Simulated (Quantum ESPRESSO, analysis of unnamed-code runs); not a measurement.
Records of electronic-structure calculations.

## Vibrations at B_Al in AlN (P6_3mc) from displaced atoms (Quantum ESPRESSO)

The cell holds 72 atoms: 35 Al, 36 N and 1 B. Cell: a = 9.343 Å, b = 9.343 Å, c = 9.974 Å, α = 90.0°, β = 90.0°, γ = 120.0°. It derives from AlN. Nearest the centre at fractional (0.444, 0.556, 0.500): B34 at 0.04 Å, N35 at 1.67 Å, N43 at 1.68 Å, N40 at 1.68 Å, N11 at 1.68 Å, Al37 at 3.00 Å, Al45 at 3.00 Å, Al13 at 3.01 Å.

```
method               : Quantum ESPRESSO plane-wave DFT, PBE, JTH 2.0 PBE potentials; relaxation of all atoms of a defect supercell at fixed charge in a uniform background (and 2 further levels or steps)
program              : Quantum ESPRESSO 7.5 and analysis of the unnamed code runs 0.2.0
settings of one run  : cutoff 544.228 eV, 152 bands, potential files Al: Al.GGA_PBE-JTH.UPF, N: N.GGA_PBE-JTH.UPF, B: B.GGA_PBE-JTH.UPF, valence Al: 3.0, N: 5.0, B: 3.0 e, potential kinds Al: paw, N: paw, B: paw
cost                 : 31 runs, 12 min in all on 4 MPI ranks of Arm Neoverse V2, shared host (the runs of this entry)
notes                : The program’s warnings: negative rho. Limits: harmonic modes at zero temperature, one cell at the zone centre, and PBE’s own bond lengths, which move frequencies by a few per cent; hydrogen in a bridge or a short hydrogen bond is strongly anharmonic, and modes on the outer displaced atoms depend on the cut.
atoms displaced      : 5
highest modes        : 746, 740 (2 modes), 677, 629 (2 modes) cm⁻¹
highest mode lies on : B34, share 0.58
```

The highest mode lies at 746 cm⁻¹, with a share of 0.58 on B34. In the relaxed cell the nearest neighbours of B34 are N40 at 1.65 Å, N35 at 1.69 Å and N43 at 1.69 Å.

[Logs are printed without paths, hosts, clocks, repeated set-up lines and the standing remarks that a program may print on its own settings, such as how far it seeks lower states.]

[Hosts, paths, dates, database ids (printed as entryN), source tags and the programs' standing remarks are cut or masked in the printed files.]
